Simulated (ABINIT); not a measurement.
# Quasiparticle gap of CsBr (Fm-3m) in ABINIT

How does a plane-wave GW calculation on CsBr (Fm-3m) run from the first input to the gap?

Calculated with ABINIT 10.8.3; LDA and many-body steps on it, plane waves.

## 1. The starting structure

Symmetry: Fm-3m, No. 225, cubic system. The conventional cell has a = 7.322 Å, b = 7.322 Å, c = 7.322 Å, α = 90.00°, β = 90.00°, γ = 90.00°. Cs has 6 Br at 3.66 Å nearest. Nearest to Br lie 6 Cs at 3.66 Å. Farther neighbours and most contacts between anions are not listed.

The cell and positions are those that the Materials Project relaxed with its own functionals (PBE, PBE+U or r2SCAN), kept fixed. This is not the form that CsBr usually takes at ambient conditions. Spin-orbit coupling is left out unless a step names it.

## 2. Ground state

This step: ABINIT 10.8.3; DFT, LDA, plane waves, norm-conserving pseudopotentials.

The ground-state density comes first.

The input, run.abi:

```
acell 3*1.0 Angstrom
rprim 
  -0.000000000000 3.661035059300 3.661035059300
  3.661035059300 -0.000000000000 3.661035059300
  3.661035059300 3.661035059300 -0.000000000000
ntypat 2
znucl 55 35
natom 2
typat 1 2
xred 
  0.000000000000 0.000000000000 0.000000000000
  0.500000000000 0.500000000000 0.500000000000
pp_dirpath "pseudos"
pseudos "Cs.upf, Br.upf"
ecut 18
ngkpt 6 6 6
nshiftk 1
shiftk 0 0 0
kptopt 1
chksymbreak 0
nband 13
occopt 1
tolvrs 1e-10
nstep 60
prtwf 0
optforces 0
optstress 0
indata_prefix "in"
outdata_prefix "out"
tmpdata_prefix "tmp"
```

Run with:

```
> OMP_NUM_THREADS=1 mpirun -n 4 abinit run.abi > log
```

Numbers of over 12 decimals in the logs are rounded to 6 here.

What it wrote:

```text
.Version 10.8.3 of ABINIT. v10.8.2 released Aug 2026.

 Symmetries : space group Fm -3 m (#225); Bravais cF (face-center cubic)
================================================================================
 Values of the parameters that define the memory need of the present run
     intxc =       0    ionmov =       0      iscf =       7    lmnmax =       8
     lnmax =       8     mgfft =      40  mpssoang =       4    mqgrid =    3001
     natom =       2  nloc_mem =       1    nspden =       1   nspinor =       1
    nsppol =       1      nsym =      48    n1xccc =    2501    ntypat =       2
    occopt =       1   xclevel =       1
-    mband =          13        mffmem =           1         mkmem =           4
       mpw =        2429          nfft =       64000          nkpt =          16
================================================================================
  Rough estimation (10% accuracy) of disk space for files :
================================================================================

--------------------------------------------------------------------------------
------------- Echo of variables that govern the present computation ------------
--------------------------------------------------------------------------------
 -outvars: echo values of preprocessed input variables --------
            acell      1.8897261259E+00  1.8897261259E+00  1.8897261259E+00 Bohr

      chksymbreak           0
             ecut      1.80000000E+01 Hartree
-          fftalg         312

              ixc       -1012
              kpt      0.00000000E+00  0.00000000E+00  0.00000000E+00
                       1.66666667E-01  0.00000000E+00  0.00000000E+00
                       3.33333333E-01  0.00000000E+00  0.00000000E+00
                       5.00000000E-01  0.00000000E+00  0.00000000E+00
                       1.66666667E-01  1.66666667E-01  0.00000000E+00
                       3.33333333E-01  1.66666667E-01  0.00000000E+00
                       5.00000000E-01  1.66666667E-01  0.00000000E+00
                      -3.33333333E-01  1.66666667E-01  0.00000000E+00
                      -1.66666667E-01  1.66666667E-01  0.00000000E+00
   [... 5 further rows ...]
                      -3.33333333E-01  3.33333333E-01  1.66666667E-01
                      -3.33333333E-01  5.00000000E-01  1.66666667E-01
         kptrlatt        6    0    0      0    6    0      0    0    6
          kptrlen      5.87041769E+01
P           mkmem           4
            natom           2
            nband          13
            ngfft          40      40      40
             nkpt          16
            nstep          60
             nsym          48
           ntypat           2
              occ      2.000000  2.000000  2.000000  2.000000  2.000000  2.000000
                       2.000000  2.000000  0.000000  0.000000  0.000000  0.000000
                       0.000000
        optforces           0
        optstress           0
            prtwf           0
            rprim     -0.0000000000E+00  3.6610350593E+00  3.6610350593E+00
[...]
spgroup         225

           tolvrs      1.00000000E-10

             xred      0.0000000000E+00  0.0000000000E+00  0.0000000000E+00
[...]
znucl       55.00000   35.00000

================================================================================

 chkinp: Checking input parameters for consistency.

================================================================================
== DATASET  1 ==================================================================
-   mpi_nproc: 4, omp_nthreads: 1 (-1 if OMP is not activated)

--- !DatasetInfo
iteration_state: {dtset: 1, }
dimensions: {natom: 2, nkpt: 16, mband: 13, nsppol: 1, nspinor: 1, nspden: 1, mpw: 2429, }
cutoff_energies: {ecut:  18.0, pawecutdg:  -1.0, }
electrons: {nelect:   1.60000000E+01, charge:   0.00000000E+00, occopt:   1.00000000E+00, tsmear:   1.00000000E-02, }

 Real(R)+Recip(G) space primitive vectors, cartesian coordinates (Bohr,Bohr^-1):
 R(1)=  0.0000000  6.9183536  6.9183536  G(1)= -0.0722715  0.0722715  0.0722715
 R(2)=  6.9183536  0.0000000  6.9183536  G(2)=  0.0722715 -0.0722715  0.0722715
 R(3)=  6.9183536  6.9183536  0.0000000  G(3)=  0.0722715  0.0722715 -0.0722715
 Unit cell volume ucvol=  6.6227485E+02 bohr^3
 Angles (23,13,12)=  6.00000000E+01  6.00000000E+01  6.00000000E+01 degrees

 getcut: wavevector=  0.0000  0.0000  0.0000  ngfft=  40  40  40
         ecut(hartree)=     18.000   => boxcut(ratio)=   2.14063

--- Pseudopotential description ------------------------------------------------
- Cs Generated using ONCVPSP code by D. R. Hamann
- 55.00000   9.00000  201201                  znucl, zion, pspdat
12 -1012 3 -1 2328                            pspcod,pspxc,lmax,lloc,mmax
     nproj     2     2     2     2
  pspatm : epsatm=   21.68725381
         --- l  ekb(1:nproj) -->
[...]
pspatm: atomic psp has been read  and splines computed

- Br Generated using ONCVPSP code by D. R. Hamann
- 35.00000   7.00000  180309                  znucl, zion, pspdat
12 -1012 2 -1 1084                            pspcod,pspxc,lmax,lloc,mmax
     nproj     2     2     2     0
  pspatm : epsatm=   10.24179696
         --- l  ekb(1:nproj) -->
[...]
2    2.423121    0.400160
 pspatm: atomic psp has been read  and splines computed

   5.10864812E+02                                ecore*ucvol(ha*bohr**3)
--------------------------------------------------------------------------------

_setup2: Arith. and geom. avg. npw (full set) are    2414.532    2414.516

================================================================================

--- !BeginCycle
iteration_state: {dtset: 1, }
solver: {iscf: 7, nstep: 60, nline: 4, wfoptalg: 0, }
tolerances: {tolvrs: 1.00E-10, }

     iter   Etot(hartree)      deltaE(h)  residm     vres2
 ETOT  1  -39.331139502765    -3.933E+01 3.163E-02 6.890E+01
 ETOT  2  -39.350151989754    -1.901E-02 9.324E-04 1.159E+00
 ETOT  3  -39.350411719949    -2.597E-04 6.693E-04 4.397E-01
 ETOT  4  -39.350461695515    -4.998E-05 4.367E-04 4.351E-03
 ETOT  5  -39.350462100630    -4.051E-07 2.728E-04 9.689E-05
 ETOT  6  -39.350462120033    -1.940E-08 1.670E-04 1.239E-05
 ETOT  7  -39.350462121408    -1.375E-09 9.202E-05 5.046E-07
 ETOT  8  -39.350462121462    -5.411E-11 5.220E-05 1.909E-09
 ETOT  9  -39.350462121462     4.761E-13 2.767E-05 2.078E-11

 At SCF step    9       vres2   =  2.08E-11 < tolvrs=  1.00E-10 =>converged.

--- !ResultsGS
iteration_state: {dtset: 1, }
comment   : Summary of ground state results
lattice_vectors:
- [ -0.0000000,   6.9183536,   6.9183536, ]
- [  6.9183536,  -0.0000000,   6.9183536, ]
- [  6.9183536,   6.9183536,  -0.0000000, ]
lattice_lengths: [   9.78403,    9.78403,    9.78403, ]
lattice_angles: [ 60.000,  60.000,  60.000, ] # degrees, (23, 13, 12)
lattice_volume:   6.6227485E+02
convergence: {deltae:  4.761E-13, res2:  2.078E-11, residm:  2.767E-05, diffor:  0.000E+00, }
etotal    :  -3.93504621E+01
entropy   :   0.00000000E+00
fermie    :  -1.69195381E-02
cartesian_stress_tensor: null
pressure_GPa: null
xred      :
- [  0.0000E+00,   0.0000E+00,   0.0000E+00, Cs]
- [  5.0000E-01,   5.0000E-01,   5.0000E-01, Br]
cartesian_forces: null
force_length_stats: {min: null, max: null, mean: null, }

 Integrated electronic density in atomic spheres:
 ------------------------------------------------
 Atom  Sphere_radius  Integrated_density
    1        2.00000          4.39652092
    2        2.00000          4.15533413
================================================================================

 ----iterations are completed or convergence reached----

 Mean square residual over all n,k,spin=   14.918E-08; max=  27.666E-06
 reduced coordinates (array xred) for    2 atoms
       0.000000000000      0.000000000000      0.000000000000
       0.500000000000      0.500000000000      0.500000000000
 rms dE/dt=  0.0000E+00; max dE/dt=  0.0000E+00; dE/dt below (all hartree)
    1       0.000000000000      0.000000000000      0.000000000000
    2       0.000000000000      0.000000000000      0.000000000000

 cartesian coordinates (angstrom) at end:
    1      0.000000     0.000000     0.000000
    2      3.661035     3.661035     3.661035
 length scales=  1.889726125908  1.889726125908  1.889726125908 bohr
              =  1.000000000000  1.000000000000  1.000000000000 angstroms
 prteigrs : about to open file out_EIG
 Fermi (or HOMO) energy (hartree) =  -0.01692   Average Vxc (hartree)=  -0.27852
 Eigenvalues (hartree) for nkpt=  16  k points:
 kpt#   1, nband= 13, wtk=  0.00463, kpt=  0.0000  0.0000  0.0000 (reduced coord)
  -0.72975   -0.46150   -0.24050   -0.24050   -0.24050   -0.01692   -0.01692   -0.01692
   0.12785    0.21363    0.21363    0.21363    0.24385
 prteigrs : prtvol=0 or 1, do not print more k-points.

--- !EnergyTerms
iteration_state     : {dtset: 1, }
comment             : Components of total free energy in Hartree
kinetic             :  9.53913462749122E+00
hartree             :  5.90982683074299E+00
xc                  : -1.20532108943286E+01
Ewald energy        : -2.64997445774771E+01
psp_core            :  7.71378853407579E-01
local_psp           : -2.26971976465652E+01
non_local_psp       :  5.67935068526740E+00
total_energy        : -3.93504621214617E+01
total_energy_eV     : -1.07078062374494E+03
band_energy         : -4.00494831233702E+00

== END DATASET(S) ==============================================================
================================================================================

 -outvars: echo values of variables after computation  --------
           etotal     -3.9350462121E+01
            nband          13
             nkpt          16
          spgroup         225
 [... the other variables as echoed above ...]

 Calculation completed.
```

Wall time 6.1 s (4 MPI ranks of Arm Neoverse V2, shared host); peak memory 0.29 GiB.

This step gave:

```yaml
total_energy: -1070.7806 eV
gap: 3.939 eV
k_of_the_valence_top: 0, 0, 0
k_of_the_conduction_bottom: 0, 0, 0
least_direct_gap: 3.939 eV
```

The gap is direct, at Γ.

## 3. Bands along the symmetry lines

Levels along a band path, at the cheap level, show where the edges lie and whether the meshes to come will hold them.

The input, run.abi:

```
acell 3*1.0 Angstrom
rprim 
  -0.000000000000 3.661035059300 3.661035059300
  3.661035059300 -0.000000000000 3.661035059300
  3.661035059300 3.661035059300 -0.000000000000
ntypat 2
znucl 55 35
natom 2
typat 1 2
xred 
  0.000000000000 0.000000000000 0.000000000000
  0.500000000000 0.500000000000 0.500000000000
pp_dirpath "pseudos"
pseudos "Cs.upf, Br.upf"
ecut 18
iscf -2
irdden 1
kptopt 0
nkpt 50
kpt 
  0.00000000 0.00000000 0.00000000
  0.06250000 0.00000000 0.06250000
  0.12500000 0.00000000 0.12500000
  0.18750000 0.00000000 0.18750000
  0.25000000 0.00000000 0.25000000
  0.31250000 0.00000000 0.31250000
  0.37500000 0.00000000 0.37500000
  0.43750000 0.00000000 0.43750000
  0.50000000 0.00000000 0.50000000
  0.51562500 0.03125000 0.51562500
  0.53125000 0.06250000 0.53125000
  0.54687500 0.09375000 0.54687500
  0.56250000 0.12500000 0.56250000
  0.57812500 0.15625000 0.57812500
  0.59375000 0.18750000 0.59375000
  0.60937500 0.21875000 0.60937500
  0.62500000 0.25000000 0.62500000
  0.37500000 0.37500000 0.75000000
  0.32812500 0.32812500 0.65625000
  0.28125000 0.28125000 0.56250000
  0.23437500 0.23437500 0.46875000
  0.18750000 0.18750000 0.37500000
  0.14062500 0.14062500 0.28125000
  0.09375000 0.09375000 0.18750000
  0.04687500 0.04687500 0.09375000
  0.00000000 0.00000000 0.00000000
  0.06250000 0.06250000 0.06250000
  0.12500000 0.12500000 0.12500000
  0.18750000 0.18750000 0.18750000
  0.25000000 0.25000000 0.25000000
  0.31250000 0.31250000 0.31250000
  0.37500000 0.37500000 0.37500000
  0.43750000 0.43750000 0.43750000
  0.50000000 0.50000000 0.50000000
  0.50000000 0.46875000 0.53125000
  0.50000000 0.43750000 0.56250000
  0.50000000 0.40625000 0.59375000
  0.50000000 0.37500000 0.62500000
  0.50000000 0.34375000 0.65625000
  0.50000000 0.31250000 0.68750000
  0.50000000 0.28125000 0.71875000
  0.50000000 0.25000000 0.75000000
  0.50000000 0.21875000 0.71875000
  0.50000000 0.18750000 0.68750000
  0.50000000 0.15625000 0.65625000
  0.50000000 0.12500000 0.62500000
  0.50000000 0.09375000 0.59375000
  0.50000000 0.06250000 0.56250000
  0.50000000 0.03125000 0.53125000
  0.50000000 0.00000000 0.50000000
istwfk *1
nband 15
nbdbuf 2
tolwfr 1e-08
nstep 40
prtwf 0
prtvol 0
indata_prefix "in"
outdata_prefix "out"
tmpdata_prefix "tmp"
```

What it wrote:

```text
.Version 10.8.3 of ABINIT. v10.8.2 released Aug 2026.

 Symmetries : space group Fm -3 m (#225); Bravais cF (face-center cubic)
[... echo of the input left out ...]
== DATASET  1 ==================================================================
-   mpi_nproc: 4, omp_nthreads: 1 (-1 if OMP is not activated)

--- !DatasetInfo
iteration_state: {dtset: 1, }
dimensions: {natom: 2, nkpt: 50, mband: 15, nsppol: 1, nspinor: 1, nspden: 1, mpw: 2450, }
cutoff_energies: {ecut:  18.0, pawecutdg:  -1.0, }
electrons: {nelect:   1.60000000E+01, charge:   0.00000000E+00, occopt:   1.00000000E+00, tsmear:   1.00000000E-02, }

 Real(R)+Recip(G) space primitive vectors, cartesian coordinates (Bohr,Bohr^-1):
 R(1)=  0.0000000  6.9183536  6.9183536  G(1)= -0.0722715  0.0722715  0.0722715
 R(2)=  6.9183536  0.0000000  6.9183536  G(2)=  0.0722715 -0.0722715  0.0722715
 R(3)=  6.9183536  6.9183536  0.0000000  G(3)=  0.0722715  0.0722715 -0.0722715
 Unit cell volume ucvol=  6.6227485E+02 bohr^3
 Angles (23,13,12)=  6.00000000E+01  6.00000000E+01  6.00000000E+01 degrees

 getcut: wavevector=  0.0000  0.0000  0.0000  ngfft=  40  40  40
         ecut(hartree)=     18.000   => boxcut(ratio)=   2.14063

--- Pseudopotential description ------------------------------------------------
- Cs Generated using ONCVPSP code by D. R. Hamann
- 55.00000   9.00000  201201                  znucl, zion, pspdat
12 -1012 3 -1 2328                            pspcod,pspxc,lmax,lloc,mmax
     nproj     2     2     2     2
  pspatm : epsatm=   21.68725381
         --- l  ekb(1:nproj) -->
             0    6.247599    0.778427
             1    6.343167    0.797067
             2    3.778962    0.917083
[...]
pspatm: atomic psp has been read  and splines computed

- Br Generated using ONCVPSP code by D. R. Hamann
- 35.00000   7.00000  180309                  znucl, zion, pspdat
12 -1012 2 -1 1084                            pspcod,pspxc,lmax,lloc,mmax
     nproj     2     2     2     0
  pspatm : epsatm=   10.24179696
         --- l  ekb(1:nproj) -->
[...]
pspatm: atomic psp has been read  and splines computed

--------------------------------------------------------------------------------

================================================================================
 prteigrs : about to open file out_EIG
 Non-SCF case, kpt    1 (  0.00000  0.00000  0.00000), residuals and eigenvalues=
  5.44E-09  6.12E-09  5.26E-09  7.04E-09  6.57E-09  4.01E-09  5.44E-09  6.70E-09
  7.56E-09  9.85E-09  6.13E-09  6.33E-09  4.57E-09  1.59E-08  9.42E-09
 -7.2975E-01 -4.6150E-01 -2.4050E-01 -2.4050E-01 -2.4050E-01 -1.6920E-02
 -1.6920E-02 -1.6920E-02  1.2785E-01  2.1363E-01  2.1363E-01  2.1363E-01
[...]
Non-SCF case, kpt    2 (  0.06250  0.00000  0.06250), residuals and eigenvalues=
  9.11E-09  5.63E-09  7.78E-09  9.36E-09  7.49E-09  6.42E-09  4.56E-09  7.97E-09
[...]
9.29E-09  6.40E-09  4.80E-09  8.98E-09  2.72E-09  3.69E-09  7.51E-09  7.94E-09
  9.43E-09  4.55E-09  4.30E-09  9.46E-09  5.12E-09  5.75E-09  1.38E-07
[...]
Non-SCF case, kpt   49 (  0.50000  0.03125  0.53125), residuals and eigenvalues=
[...]
Non-SCF case, kpt   50 (  0.50000  0.00000  0.50000), residuals and eigenvalues=
[...]
-7.2885E-01 -4.6123E-01 -2.5173E-01 -2.4496E-01 -2.4496E-01 -2.1674E-02
 -1.8074E-02 -1.8074E-02  1.6053E-01  2.1774E-01  2.7872E-01  2.8408E-01
[...]
--- !ResultsGS
iteration_state: {dtset: 1, }
comment   : Summary of ground state results
lattice_vectors:
- [ -0.0000000,   6.9183536,   6.9183536, ]
- [  6.9183536,  -0.0000000,   6.9183536, ]
- [  6.9183536,   6.9183536,  -0.0000000, ]
lattice_lengths: [   9.78403,    9.78403,    9.78403, ]
lattice_angles: [ 60.000,  60.000,  60.000, ] # degrees, (23, 13, 12)
lattice_volume:   6.6227485E+02
convergence: {deltae:  0.000E+00, res2:  0.000E+00, residm:  9.978E-09, diffor:  0.000E+00, }
etotal    :  -3.93504621E+01
entropy   :   0.00000000E+00
fermie    :  -1.69195381E-02
cartesian_stress_tensor: null
pressure_GPa: null
xred      :
- [  0.0000E+00,   0.0000E+00,   0.0000E+00, Cs]
- [  5.0000E-01,   5.0000E-01,   5.0000E-01, Br]
cartesian_forces: null
force_length_stats: {min: null, max: null, mean: null, }

 Integrated electronic density in atomic spheres:
 ------------------------------------------------
 Atom  Sphere_radius  Integrated_density
[...]
================================================================================

 ----iterations are completed or convergence reached----

 Mean square residual over all n,k,spin=   67.543E-10; max=  99.783E-10
 reduced coordinates (array xred) for    2 atoms
       0.000000000000      0.000000000000      0.000000000000
       0.500000000000      0.500000000000      0.500000000000

 cartesian coordinates (angstrom) at end:
    1      0.000000     0.000000     0.000000
    2      3.661035     3.661035     3.661035
 length scales=  1.889726125908  1.889726125908  1.889726125908 bohr
              =  1.000000000000  1.000000000000  1.000000000000 angstroms
 prteigrs : about to open file out_EIG
 Eigenvalues (hartree) for nkpt=  50  k points:
 kpt#   1, nband= 15, wtk=  1.00000, kpt=  0.0000  0.0000  0.0000 (reduced coord)
[...]
kpt#   2, nband= 15, wtk=  1.00000, kpt=  0.0625  0.0000  0.0625 (reduced coord)
[...]
kpt#   3, nband= 15, wtk=  1.00000, kpt=  0.1250  0.0000  0.1250 (reduced coord)
[...]
kpt#  49, nband= 15, wtk=  1.00000, kpt=  0.5000  0.0313  0.5313 (reduced coord)
  -0.72885   -0.46125   -0.25167   -0.24503   -0.24482   -0.02167   -0.01864   -0.01815
   0.16137    0.21886    0.27962    0.28138    0.29378    0.32624    0.32806
 kpt#  50, nband= 15, wtk=  1.00000, kpt=  0.5000  0.0000  0.5000 (reduced coord)
  -0.72885   -0.46123   -0.25173   -0.24496   -0.24496   -0.02167   -0.01807   -0.01807
   0.16053    0.21774    0.27872    0.28408    0.29445    0.32620    0.32620

== END DATASET(S) ==============================================================
================================================================================

 -outvars: echo values of variables after computation  --------
            nband          15
             nkpt          50
          spgroup         225
 [... the other variables as echoed above ...]

 Calculation completed.
```

It took 11 s on 4 MPI ranks; peak memory 0.27 GiB; 44 s of CPU time.

Numbers from this step:

```
gap                        : 3.939 eV
k of the valence top       : 0, 0, 0
k of the conduction bottom : 0, 0, 0
least direct gap           : 3.939 eV
```

The gap is 3.939 eV, as in the run before at this level.

The electronic bands at the labelled points (eV, zero at the top of the highest filled band; v1 is the highest filled band, c1 the lowest empty one):

| point | v4 | v3 | v2 | v1 | c1 | c2 | c3 | c4 |
| --- | --- | --- | --- | --- | --- | --- | --- | --- |
| Γ | -6.08 | 0.00 | 0.00 | 0.00 | 3.94 | 6.27 | 6.27 | 6.27 |
| halfway | -6.13 | -0.47 | -0.03 | -0.03 | 5.11 | 5.38 | 7.50 | 7.55 |
| X | -6.21 | -0.13 | -0.03 | -0.03 | 4.83 | 6.39 | 8.04 | 8.19 |
| halfway | -6.19 | -0.13 | -0.12 | -0.08 | 5.01 | 6.62 | 7.76 | 8.23 |
| U | -6.16 | -0.32 | -0.19 | -0.12 | 5.49 | 7.12 | 7.19 | 8.06 |
| jump to K | -6.16 | -0.32 | -0.19 | -0.12 | 5.49 | 7.12 | 7.19 | 8.06 |
| halfway | -6.08 | -0.53 | -0.29 | -0.06 | 5.44 | 6.03 | 6.94 | 7.53 |
| Γ | -6.08 | 0.00 | 0.00 | 0.00 | 3.94 | 6.27 | 6.27 | 6.27 |
| halfway | -6.09 | -0.42 | -0.18 | -0.18 | 5.13 | 6.16 | 6.90 | 6.90 |
| L | -6.09 | -0.74 | -0.35 | -0.35 | 6.45 | 6.54 | 8.01 | 8.01 |
| halfway | -6.10 | -0.54 | -0.27 | -0.23 | 6.31 | 6.32 | 7.64 | 8.15 |
| W | -6.10 | -0.42 | -0.11 | -0.11 | 6.13 | 6.13 | 7.20 | 7.90 |
| halfway | -6.15 | -0.23 | -0.13 | -0.06 | 5.18 | 6.78 | 7.37 | 8.21 |
| X | -6.21 | -0.13 | -0.03 | -0.03 | 4.83 | 6.39 | 8.04 | 8.19 |

[end of part 1 of 2]

[Paths, hosts, dates, memory and timing lines, banners, echoed tables and standing remarks are left out of the program output.]

[Logs are printed without paths, hosts, clocks, repeated set-up lines and the standing remarks that a program may print on its own settings, such as how far it seeks lower states.]

[Runs of the session that timed out or met a known fault of the program may be left out.]

[Hosts, paths, dates, database ids (printed as entryN), source tags and the programs' standing remarks are cut or masked in the printed files.]

[G0W0 gaps are taken among the corrected bands and points alone; a level outside them can change the order at an edge.]

[Where the unnamed code stands beside ABINIT at settings called matched, ABINIT's density can come from a denser mesh and the files from another edition; pairs whose starting gaps differed by over 0.03 eV were left out, so agreement reads better than it is.]
